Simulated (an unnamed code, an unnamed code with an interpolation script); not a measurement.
# MoSe2 (P6_3/mmc): quasiparticle bands by Wannier interpolation, part 2 of 2

Aim: the G0W0 bands of MoSe2 (P6_3/mmc) along the symmetry lines, with the gap off the mesh.

unnamed code; LDA, Wannier functions and G0W0, plane waves, PAW. Known limits of the many-body steps: not at the basis limit; no spin-orbit coupling; coarse k mesh.

So far. Step 2 (LDA bands): The gap is indirect, with the least direct gap 0.55 eV higher. Step 3 (Wannier functions (Mo:4d Se:4p) on 12×12×4): Near the gap the model misses directly solved bands by 0.5 meV r.m.s. and by 6 meV at most in the window tested. This tests the starting bands, not the corrections carried with them.

The database entry behind the starting cell has ideal inner coordinates that were not refined, so it need not match the best structure at ambient conditions.

**4. G0W0 at every point of the mesh: 6×6×2 mesh, 503 empty bands, screening to 150 eV, PAW set soft_1 files**

G0W0 replaces the xc potential by the self-energy, built once from these orbitals. Only a window of levels is corrected, while the sums run over the empty bands that the input names.

This step: G0W0 on LDA, plane waves, PAW; PAW set soft_1.

File input.yaml:

```yaml
crystal:
  lattice:
    - [3.288, 0.0, 0.0]
    - [-1.644, 2.8474915276, 0.0]
    - [0.0, 0.0, 12.9]
  atoms:
    - { symbol: Mo, position: [0.3333333333, 0.6666666667, 0.25] }
    - { symbol: Mo, position: [0.6666666667, 0.3333333333, 0.75] }
    - { symbol: Se, position: [0.3333333333, 0.6666666667, 0.625] }
    - { symbol: Se, position: [0.6666666667, 0.3333333333, 0.125] }
    - { symbol: Se, position: [0.3333333333, 0.6666666667, 0.875] }
    - { symbol: Se, position: [0.6666666667, 0.3333333333, 0.375] }
kpoints:
  mp_grid: { grid: [6, 6, 2] }
hamiltonian:
  xc: lda
  pseudopotentials: { kind: paw, paw: { folder: soft_1 }, xc_functional: pbe }
scf:
  occupations: { method: fixed }
gw:
  n_empty_bands: 503
  ecut_chi: 150.0
  qp_bands: [v14, c6]
  screening: { model: contour_deformation }
```

Launch:

```
$ dft run input.yaml --threads 3 --pin off --max-ram 92160MiB --backend cuda --events-out ev --progress --plain --runs-dir out --devices 1 --max-vram 13GiB
```

Numbers of over 12 decimals in the logs are rounded to 6 here.

The program printed:

```text
GPUs: using 1 of 1 available (devices: 1).
[...]
GPU FFT provider: cuFFT
GPU libraries: cuBLAS 13.8.2, cuFFT 12.4.0, cuSOLVER 12.3.4
Crystal: 6 atoms, lattice volume = 120.777 Å³
Basis set: ecut = 420 eV, 2395 PW (Γ)
Bands: 56, of which v1, the nominal top of the filled ones, is band 46 counted from 1 (45 counted from 0)
Symmetry: 24 space group operations
[...]
k-points: 14 of 72
[...]
GPU buffer pool allocated for 51840 grid points (all kernels)
[...]
SCF iter   1: F=—  HF=-31224.611805 eV  |F-HF|=—  |Δ(HF+E_count)|=         —  Δρ=4.31e-2  dr2=4.86e0  ethr=3.10e-3  ⟨swp⟩=4.9  Hψ=2405  notcnv=0  defer=88
[...]
SCF iter   9: F=-31223.140183 eV  HF=-31223.140183 eV  |F-HF|=2.13e-8  |Δ(HF+E_count)|=   8.89e-7  Δρ=7.19e-6  dr2=6.37e-8  ethr=1.09e-10  ⟨swp⟩=9.7  Hψ=3151  notcnv=0
SCF 1 converged in 9 iterations: F = -31223.140183 eV  dr2 = 6.37e-8
[...]
G₀W₀ screening: q 1/14
[... further progress lines ...]
SCF converged after 9 iterations
Free energy (F): -31223.140183 eV
[...]
Internal energy: -31223.140183 eV  (E = F + TS)
E sigma→0 (E₀):  -31223.140183 eV
Fermi energy:    11.945114 eV
[...]
--- Band table (eV; the first three rows and the last of 14) ---
  k-point 0: bands = [... 42 lower, 10.1075, 10.8342, 11.0799, 11.9451, 14.3358, 14.3358, 14.3861, 14.3861, ... 6 higher]
  k-point 1: bands = [... 42 lower, 10.0880, 10.0880, 11.7505, 11.7505, 14.3529, 14.3529, 14.3529, 14.3529, ... 6 higher]
  k-point 2: bands = [... 42 lower, 10.1325, 10.8149, 11.1176, 11.2560, 13.4925, 13.7542, 14.0679, 14.1045, ... 6 higher]
  k-point 13: bands = [... 42 lower, 9.3465, 9.3465, 11.3386, 11.3386, 12.8132, 12.8132, 14.1059, 14.1059, ... 6 higher]
--- G₀W₀: contour deformation, 7 samples at zero and on the imaginary axis and 3 off it, 72 q-points, 503 empty bands' worth ---
  eigenvalues of the whole cell's RPA ε∞ on this k-mesh (on a slab, of 1 + 4πα/V) = 7.3215, 16.5740, 16.5740; static W/v taken at q = 0 is 0.063281
  bands read: the sum over 549 bands ends inside a degenerate multiplet in 9 slots, whose members it reads at an even weight; the widest, k=1: bands 549 to 552 (counted from 1) at 1/4 each
    ik  band        ε_KS         Σx   Σc(E_QP)       V_xc       Z   E_QP_lin       E_QP  E_QP is
     0    33      5.2656   -18.2106     4.1330   -13.9058  0.6940     5.0946     5.0938  root
     0    34      6.3014   -18.9550     3.5395   -15.2884  0.6972     6.1735     6.1744  root
     0    35      8.5856   -16.6084     2.5607   -13.7200  0.7068     8.2517     8.2578  root
     0    36      9.0030   -20.2384     2.1326   -18.1597  0.6953     9.0568     9.0569  root
     0    37      9.0030   -20.2384     2.1326   -18.1597  0.6953     9.0568     9.0569  root
     0    38      9.0156   -20.2442     2.1167   -18.1846  0.6952     9.0726     9.0727  root
     0    39      9.0156   -20.2442     2.1167   -18.1846  0.6952     9.0726     9.0727  root
     0    40     10.0685   -20.2801     1.1729   -19.1482  0.7376    10.1094    10.1095  root
     0    41     10.0685   -20.2801     1.1729   -19.1482  0.7376    10.1094    10.1095  root
     0    42     10.1075   -20.3379     1.1378   -19.2514  0.7382    10.1587    10.1588  root
     0    43     10.1075   -20.3379     1.1378   -19.2514  0.7382    10.1587    10.1588  root
     0    44     10.8342   -18.4568     0.8711   -17.6666  0.7251    10.9150    10.9152  root
     0    45     11.0799   -17.9848     1.4666   -16.1985  0.7610    10.7583    10.7601  root
     0    46     11.9451   -19.6337     0.2971   -19.4349  0.7363    12.0433    12.0434  root
[...]
13    48     12.8132   -15.9169    -4.0422   -20.4928  0.7260    13.3525    13.3469  root
    13    49     14.1059   -12.7591    -4.5402   -17.7852  0.7451    14.5977    14.5918  root
    13    50     14.1059   -12.7591    -4.5402   -17.7852  0.7451    14.5977    14.5918  root
    13    51     14.6427   -15.1422    -5.2389   -20.8326  0.6858    15.1064    15.0942  root
    13    52     14.6427   -15.1422    -5.2389   -20.8326  0.6858    15.1064    15.0942  root
```

Elapsed: 49 s, on 1 × NVIDIA H100 80GB HBM3 (shared by 6 runs) with 3 threads of AMD EPYC 7R13 (Zen 3), shared host; peak memory 1.8 GiB; 83 s of CPU time.

Numbers from this step:

- bands summed: 549
- RPA ε∞ on this mesh (eigenvalues): 7.322, 16.57, 16.57
- plane waves in the screening matrix: 523
- q-points in the mesh: 72
- G0W0 gap on the mesh: 1.152 eV
- k of the valence top: 0, 0, 0
- k of the conduction bottom: 0.1667, 0.1667, 0
- starting gap on the mesh: 0.8325 eV
- Z at the valence top: 0.7363
- Z at the conduction bottom: 0.7485
- least direct G0W0 gap on the computed points: 1.738 eV

The gap on the mesh goes from 0.83 eV to 1.15 eV, a correction of +0.32 eV. Between the two edge states, bare exchange in place of the xc potential would open the gap by 4.51 eV, and correlation takes back 4.19 eV.

**5. Interpolating the corrections**

A script adds the corrections, carried to the Wannier functions and back, to the LDA levels, along the path and on a 26×26×4 mesh.

| Property | Result |
| --- | --- |
| G0W0 gap over the zone | 1.135 eV |
| valence top at | Γ |
| starting gap over the zone | 0.797 eV |
| least direct G0W0 gap | 1.738 eV |
| G0W0 gap on the mesh | 1.152 eV |
| valence width, start | 6.679 eV |
| valence width, G0W0 | 6.950 eV |
| gap by a rigid shift | 1.117 eV |

Levels solved directly plus the interpolated quasiparticle correction. Limits: finite bands, cutoff and mesh; no spin-orbit coupling. Quasiparticle bands along the path, in eV, zero at the valence-band top of each set:

```tsv
point	band 43	band 44	band 45	band 46	band 47	band 48	band 49
Γ	-1.88	-1.28	-1.13	0.00	2.71	2.71	2.75
halfway	-2.27	-1.69	-1.40	-1.28	1.47	2.05	2.27
M	-1.73	-1.54	-1.51	-1.34	1.87	1.91	2.15
halfway	-2.81	-2.47	-1.00	-0.77	1.66	1.78	2.51
K	-2.74	-2.74	-0.63	-0.44	1.30	1.30	2.06
halfway	-1.96	-1.65	-1.31	-1.31	1.15	1.97	2.03
Γ	-1.88	-1.28	-1.13	0.00	2.71	2.71	2.75
halfway	-1.89	-1.89	-0.62	-0.07	2.71	2.71	2.74
A	-1.91	-1.91	-0.26	-0.26	2.72	2.72	2.72
halfway	-2.14	-2.14	-1.33	-1.33	1.84	1.84	2.16
L	-1.62	-1.62	-1.43	-1.43	1.88	1.88	2.30
halfway	-2.69	-2.69	-0.87	-0.87	1.70	1.70	2.54
H	-2.88	-2.88	-0.55	-0.55	1.30	1.30	2.55
halfway	-1.87	-1.87	-1.31	-1.31	1.51	1.51	2.13
A	-1.91	-1.91	-0.26	-0.26	2.72	2.72	2.72
jump to L	-1.62	-1.62	-1.43	-1.43	1.88	1.88	2.30
halfway	-1.70	-1.54	-1.50	-1.37	1.87	1.90	2.20
M	-1.73	-1.54	-1.51	-1.34	1.87	1.91	2.15
jump to H	-2.88	-2.88	-0.55	-0.55	1.30	1.30	2.55
halfway	-2.81	-2.81	-0.61	-0.47	1.30	1.30	2.21
K	-2.74	-2.74	-0.63	-0.44	1.30	1.30	2.06
```

The same for LDA:

```tsv
point	band 43	band 44	band 45	band 46	band 47	band 48	band 49
Γ	-1.84	-1.11	-0.87	0.00	2.39	2.39	2.44
M	-1.40	-1.32	-1.22	-1.20	1.35	1.40	1.70
K	-2.45	-2.45	-0.69	-0.51	0.87	0.87	1.70
Γ	-1.84	-1.11	-0.87	0.00	2.39	2.39	2.44
A	-1.86	-1.86	-0.19	-0.19	2.41	2.41	2.41
L	-1.30	-1.30	-1.26	-1.26	1.37	1.37	1.85
H	-2.60	-2.60	-0.61	-0.61	0.87	0.87	2.16
A	-1.86	-1.86	-0.19	-0.19	2.41	2.41	2.41
L	-1.30	-1.30	-1.26	-1.26	1.37	1.37	1.85
M	-1.40	-1.32	-1.22	-1.20	1.35	1.40	1.70
H	-2.60	-2.60	-0.61	-0.61	0.87	0.87	2.16
K	-2.45	-2.45	-0.69	-0.51	0.87	0.87	1.70
```

Minima of the lowest conduction band, from levels solved directly at the displaced points, plus the interpolated correction; masses are left empty at degenerate points, on flat bands and where the interpolated correction rules the curvature; G0W0 masses are rough. Conduction valleys, by row:

```tsv
point	k (reciprocal lattice)	valleys in the zone	G0W0 level above the valence top (eV)	LDA level above the valence top (eV)	G0W0 principal masses (m_e)	LDA principal masses (m_e)
-	0.179 0.179 0.000	6	1.135	0.797	0.479 0.502 0.706	0.492 0.541 0.786
K	0.333 0.333 0.000	2	1.302	0.866	-	-
```

Second differences of levels solved directly at the displaced points, plus the interpolated correction, at the quasiparticle band edges; no spin-orbit coupling; left empty where the band is flat or the interpolated correction rules the curvature. Effective masses, by row:

```tsv
carrier	point	Cartesian direction	band	LDA mass (m_e)	G0W0 mass (m_e)
hole	Γ	100	46	0.752	0.719
hole	Γ	010	46	0.752	0.733
hole	Γ	110	46	0.751	0.725
hole	Γ	111	46	0.875	0.75
electron	0.179 0.179 0.000	100	47	0.682	0.635
electron	0.179 0.179 0.000	010	47	0.542	0.544
electron	0.179 0.179 0.000	001	47	0.539	0.478
electron	0.179 0.179 0.000	110	47	0.504	0.509
electron	0.179 0.179 0.000	111	47	0.515	0.499
```

Corrections by starting level (eV, on the run's own energy scale, so only their differences matter):

```tsv
start	correction
-6.68	−0.17
-5.74	−0.17
-5.24	−0.13
-4.42	−0.17
-3.93	−0.15
-3.33	−0.28
-2.77	−0.22
-2.40	−0.001
-1.84	+0.05
-1.46	+0.06
-0.86	−0.32
-0.51	+0.17
0.83	+0.42
1.23	+0.48
1.62	+0.48
2.16	+0.39
2.41	+0.41
3.11	+0.47
```

**6. LDA+SOC bands, for comparison**

Spin-orbit coupling can split or shift the edges; a non-collinear run measures by how much.

This step: DFT, LDA with spin-orbit coupling, plane waves, PAW; PAW set soft_1.

input.yaml: that of step 4 with these lines changed.

```diff
@@ -14,11 +14,18 @@
   mp_grid: { grid: [6, 6, 2] }
+  band_path:
+    path:
+      - [[0.0, 0.0, 0.0], [0.5, 0.0, 0.0], [0.33333333, 0.33333333, 0.0], [0.0, 0.0, 0.0], [0.0, 0.0, 0.5], [0.5, 0.0, 0.5], [0.33333333, 0.33333333, 0.5], [0.0, 0.0, 0.5]]
+      - [[0.5, 0.0, 0.5], [0.5, 0.0, 0.0]]
+      - [[0.33333333, 0.33333333, 0.5], [0.33333333, 0.33333333, 0.0]]
+    npoints: 10
 hamiltonian:
   xc: lda
-  pseudopotentials: { kind: paw, paw: { folder: soft_1 }, xc_functional: pbe }
+  pseudopotentials: { kind: paw_fr, paw: { folder: soft_1 }, xc_functional: pbe }
 scf:
-  occupations: { method: fixed }
-gw:
-  n_empty_bands: 503
-  ecut_chi: 150.0
-  qp_bands: [v14, c6]
-  screening: { model: contour_deformation }
+  occupations: { method: fermi_dirac, width: 0.02 }
+  n_extra_bands: 12
+magnetization:
+  noncollinear: true
+  spin_orbit: true
+output:
+  eigenvalues: true
```

The program printed:

```text
[...]
GPUs: using 1 of 1 available (devices: 1).
[...]
non-collinear run that drives no moment, with spin-orbit: no starting moment large enough to seed its density (crystal.atoms[].spin), no starting occupations that ask for one, no magnetisation constraint and no magnetic field, so the semilocal B_xc is pinned to zero
[...]
GPU FFT provider: cuFFT
GPU libraries: cuBLAS 13.8.2, cuFFT 12.4.0, cuSOLVER 12.3.4
Crystal: 6 atoms, lattice volume = 120.777 Å³
Basis set: ecut = 420 eV, 2395 PW (Γ)
Bands: 104, of which v1, the nominal top of the filled ones, is band 92 counted from 1 (91 counted from 0)
Symmetry: 24 space group operations + 24 with time reversal
[...]
k-points: 14 of 72
Projection manifold: j_resolved (fully-relativistic pseudo-atomic orbitals)
[...]
GPU buffer pool allocated for 51840 grid points (all kernels)
[...]
SCF iter   1: F=—  HF=-31227.484908 eV  |F-HF|=—  |Δ(HF+E_count)|=         —  Δρ=4.31e-2  dr2=4.85e0  dr2_m=0.00e0 (ungated)  ethr=3.10e-3  |M|=0.00e0 ∫|m|=0.00e0 μB  |m|>n=0.0e0 m-floor=0.0e0 τ_xc=0.0e0  β_m=0.30  ⟨swp⟩=5.8  Hψ=3115  notcnv=0
[...]
spin=Noncollinear: Resta preconditioning applied to the charge; magnetization (m_x, m_y, m_z) channels mix plain (no charge-response kernel on spin).
SCF iter   2: F=—  HF=-31226.842801 eV  |F-HF|=—  |Δ(HF+E_count)|=   6.42e-1  Δρ=3.25e-2  dr2=2.76e0  dr2_m=0.00e0 (ungated)  ethr=3.10e-3  |M|=0.00e0 ∫|m|=0.00e0 μB  |m|>n=0.0e0 m-floor=0.0e0 τ_xc=0.0e0  β_m=0.65  ⟨swp⟩=2.0  Hψ=923  notcnv=0  defer=58
[...]
SCF iter  10: F=-31226.009129 eV  HF=-31226.009129 eV  |F-HF|=3.38e-9  |Δ(HF+E_count)|=   6.48e-8  Δρ=3.54e-6  dr2=8.53e-9  dr2_m=0.00e0 (ungated)  ethr=1.09e-10  |M|=0.00e0 ∫|m|=0.00e0 μB  |m|>n=0.0e0 m-floor=0.0e0 τ_xc=0.0e0  ⟨swp⟩=8.9  Hψ=2603  notcnv=0
SCF 1 converged in 10 iterations: F = -31226.009129 eV  dr2 = 8.53e-9
[...]
SCF converged after 10 iterations
Magnetization: |M| = 0.0000 μB,  M = (+0.0000, +0.0000, +0.0000) μB
Absolute magnetization: 0.0000 μB (∫|m|)
  site 0: m = (+0.0000, +0.0000, +0.0000) μB, |m| = 0.0000 μB  (R = 1.03 Å)
  site 1: m = (+0.0000, +0.0000, +0.0000) μB, |m| = 0.0000 μB  (R = 1.03 Å)
  site 2: m = (+0.0000, +0.0000, +0.0000) μB, |m| = 0.0000 μB  (R = 1.03 Å)
  site 3: m = (+0.0000, +0.0000, +0.0000) μB, |m| = 0.0000 μB  (R = 1.03 Å)
  site 4: m = (+0.0000, +0.0000, +0.0000) μB, |m| = 0.0000 μB  (R = 1.03 Å)
  site 5: m = (+0.0000, +0.0000, +0.0000) μB, |m| = 0.0000 μB  (R = 1.03 Å)
Free energy (F): -31226.009129 eV
[...]
Internal energy: -31226.009129 eV  (E = F + TS)
E sigma→0 (E₀):  -31226.009129 eV
Fermi energy:    12.349268 eV
[...]
--- Band table (eV; the first three rows and the last of 14) ---
  k-point 0: bands = [... 88 lower, 11.0725, 11.0725, 11.9577, 11.9577, 14.1981, 14.1981, 14.2472, 14.2472, ... 8 higher]
  k-point 1: bands = [... 88 lower, 11.7590, 11.7590, 11.7590, 11.7590, 14.2155, 14.2155, 14.2155, 14.2155, ... 8 higher]
  k-point 2: bands = [... 88 lower, 11.1186, 11.1186, 11.2683, 11.2683, 13.4937, 13.4937, 13.7535, 13.7535, ... 8 higher]
  k-point 13: bands = [... 88 lower, 11.2500, 11.2500, 11.4372, 11.4372, 12.8034, 12.8034, 12.8257, 12.8257, ... 8 higher]
```

The job ended after 13 s (1 × NVIDIA H100 80GB HBM3 (shared by 6 runs) with 3 threads; peak memory 1.7 GiB).

Numbers from this step:

| Property | Result |
| --- | --- |
| filled bands | 92 |
| gap | 0.8147 eV |
| valence top at | Γ |
| conduction bottom at | k = (0.200, 0.200, 0.000) |
| least direct gap | 1.316 eV |

The gap stands −0.01 eV against LDA.

The electronic bands at the labelled points (eV, zero at the top of the highest nominally filled band):

```tsv
point	band 89	band 90	band 91	band 92	band 93	band 94	band 95	band 96
Γ	-0.89	-0.89	0.00	0.00	2.24	2.24	2.29	2.29
halfway	-1.31	-1.31	-1.27	-1.27	1.14	1.14	1.71	1.71
M	-1.21	-1.21	-1.18	-1.18	1.33	1.33	1.38	1.38
halfway	-1.00	-1.00	-0.76	-0.76	1.23	1.23	1.34	1.34
K	-0.73	-0.73	-0.47	-0.47	0.84	0.84	0.86	0.86
halfway	-1.29	-1.29	-1.24	-1.24	0.82	0.82	1.58	1.58
Γ	-0.89	-0.89	0.00	0.00	2.24	2.24	2.29	2.29
halfway	-0.50	-0.50	-0.05	-0.05	2.24	2.24	2.28	2.28
A	-0.20	-0.20	-0.20	-0.20	2.26	2.26	2.26	2.26
halfway	-1.26	-1.26	-1.26	-1.26	1.47	1.47	1.47	1.47
L	-1.23	-1.23	-1.23	-1.23	1.35	1.35	1.35	1.35
halfway	-0.95	-0.95	-0.79	-0.79	1.27	1.27	1.30	1.30
H	-0.71	-0.71	-0.52	-0.52	0.85	0.85	0.87	0.87
halfway	-1.33	-1.33	-1.26	-1.26	1.13	1.13	1.15	1.15
A	-0.20	-0.20	-0.20	-0.20	2.26	2.26	2.26	2.26
jump to L	-1.23	-1.23	-1.23	-1.23	1.35	1.35	1.35	1.35
halfway	-1.22	-1.22	-1.20	-1.20	1.34	1.34	1.37	1.37
M	-1.21	-1.21	-1.18	-1.18	1.33	1.33	1.38	1.38
jump to H	-0.71	-0.71	-0.52	-0.52	0.85	0.85	0.87	0.87
halfway	-0.72	-0.72	-0.50	-0.50	0.84	0.84	0.87	0.87
K	-0.73	-0.73	-0.47	-0.47	0.84	0.84	0.86	0.86
```

**7. What came out**

- LDA gap: 0.80 eV
- G0W0 gap over the zone: 1.14 eV, indirect
- least direct G0W0 gap, in the model: 1.74 eV
- with the spin-orbit change: 1.12 eV
- GW settings: 6×6×2 mesh, 503 empty bands, screening to 150 eV, PAW set soft_1 files
- known limits: not at the basis limit; no spin-orbit coupling; coarse k mesh

What this shows: The Wannier model follows the LDA bands to under 1 meV r.m.s. near the gap. The G0W0 gap over the zone is 1.14 eV, indirect, from Γ to k = (0.179, 0.179, 0.000); on the mesh alone it is 1.15 eV, and a rigid shift of the LDA bands would give 1.12 eV. The valence width in the model goes from 6.68 eV to 6.95 eV. At the band edge the lightest electron mass is 0.50 m_e at the start and 0.48 m_e in G0W0; the G0W0 masses rest on corrections from the 6×6×2 mesh alone and are rough. LDA+SOC gives a gap of 0.81 eV on the same path, a spin-orbit change of −0.01 eV that would bring the G0W0 gap to 1.12 eV. Bands and cutoff are finite, so the gap is not at the basis limit. The miss can reach some tenths of an eV and take either sign; the mesh is an error of its own. Above the frozen window of the model the interpolated levels need not meet the computed ones, even at points of the mesh. The 6×6×2 mesh is coarse for this cell (its supercell is 20 Å along the shortest edge). The RPA ε∞ on it, from the LDA start, is 7.32 and 16.57; such meshes misread the long-range screening, most where the gap is narrow.

[Paths, hosts, dates, memory and timing lines, banners, echoed tables and standing remarks are left out of the program output.]

[Logs are printed without paths, hosts, clocks, repeated set-up lines and the standing remarks that a program may print on its own settings, such as how far it seeks lower states.]

[Runs of the session that timed out or met a known fault of the program may be left out.]

[Hosts, paths, dates, database ids (printed as entryN), source tags and the programs' standing remarks are cut or masked in the printed files.]
